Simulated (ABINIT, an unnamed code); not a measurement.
An input for ABINIT 10.8.3.22 (patched build) (SiC (Moissanite)):

```
acell 3*1.0 Angstrom
rprim 
  3.075999999976 0.000000000005 0.000000000000
  -1.537999999993 2.663894142018 0.000000000000
  0.000000000000 0.000000000000 5.048000000000
ntypat 2
znucl 14 6
natom 4
typat 1 1 2 2
xred 
  0.333333333333 0.666666666667 0.000000000000
  0.666666666667 0.333333333333 0.500000000000
  0.333333333333 0.666666666667 0.385000000000
  0.666666666667 0.333333333333 0.885000000000
pp_dirpath "pseudos"
pseudos "Si.upf, C.upf"
ecut 37
ngkpt 3 3 2
nshiftk 1
shiftk 0 0 0
kptopt 1
chksymbreak 0
istwfk *1
occopt 1
irdwfk 1
optdriver 99
bs_calctype 1
mbpt_sciss 0.574 eV
bs_loband 3
nband 14
bs_exchange_term 1
bs_coulomb_term 11
bs_coupling 0
bs_algorithm 1
bs_freq_mesh 0 11 0.1 eV
zcut 0.15 eV
ecuteps 4
ecutwfn 18.5
inclvkb 2
irdscr 1
indata_prefix "in"
outdata_prefix "out"
tmpdata_prefix "tmp"
```

```sh
abinit run.abi > log
```

**Question.** Estimate wall time and host memory on 1 MPI rank of Arm Neoverse N1, shared host.

It took 42 s; on shared hardware allow 21 s to 84 s. Peak host memory was 0.07 GiB.

The kernel grows as the square of the matrix size, and full diagonalisation as its cube.

[Paths, hosts, dates, memory and timing lines, banners, echoed tables and standing remarks are left out of the program output.]

[Logs are printed without paths, hosts, clocks, repeated set-up lines and the standing remarks that a program may print on its own settings, such as how far it seeks lower states.]

[Runs of the session that timed out or met a known fault of the program may be left out.]

[Hosts, paths, dates, database ids (printed as entryN), source tags and the programs' standing remarks are cut or masked in the printed files.]

[G0W0 gaps are taken among the corrected bands and points alone; a level outside them can change the order at an edge.]

[Where the unnamed code stands beside ABINIT at settings called matched, ABINIT's density can come from a denser mesh and the files from another edition; pairs whose starting gaps differed by over 0.03 eV were left out, so agreement reads better than it is.]
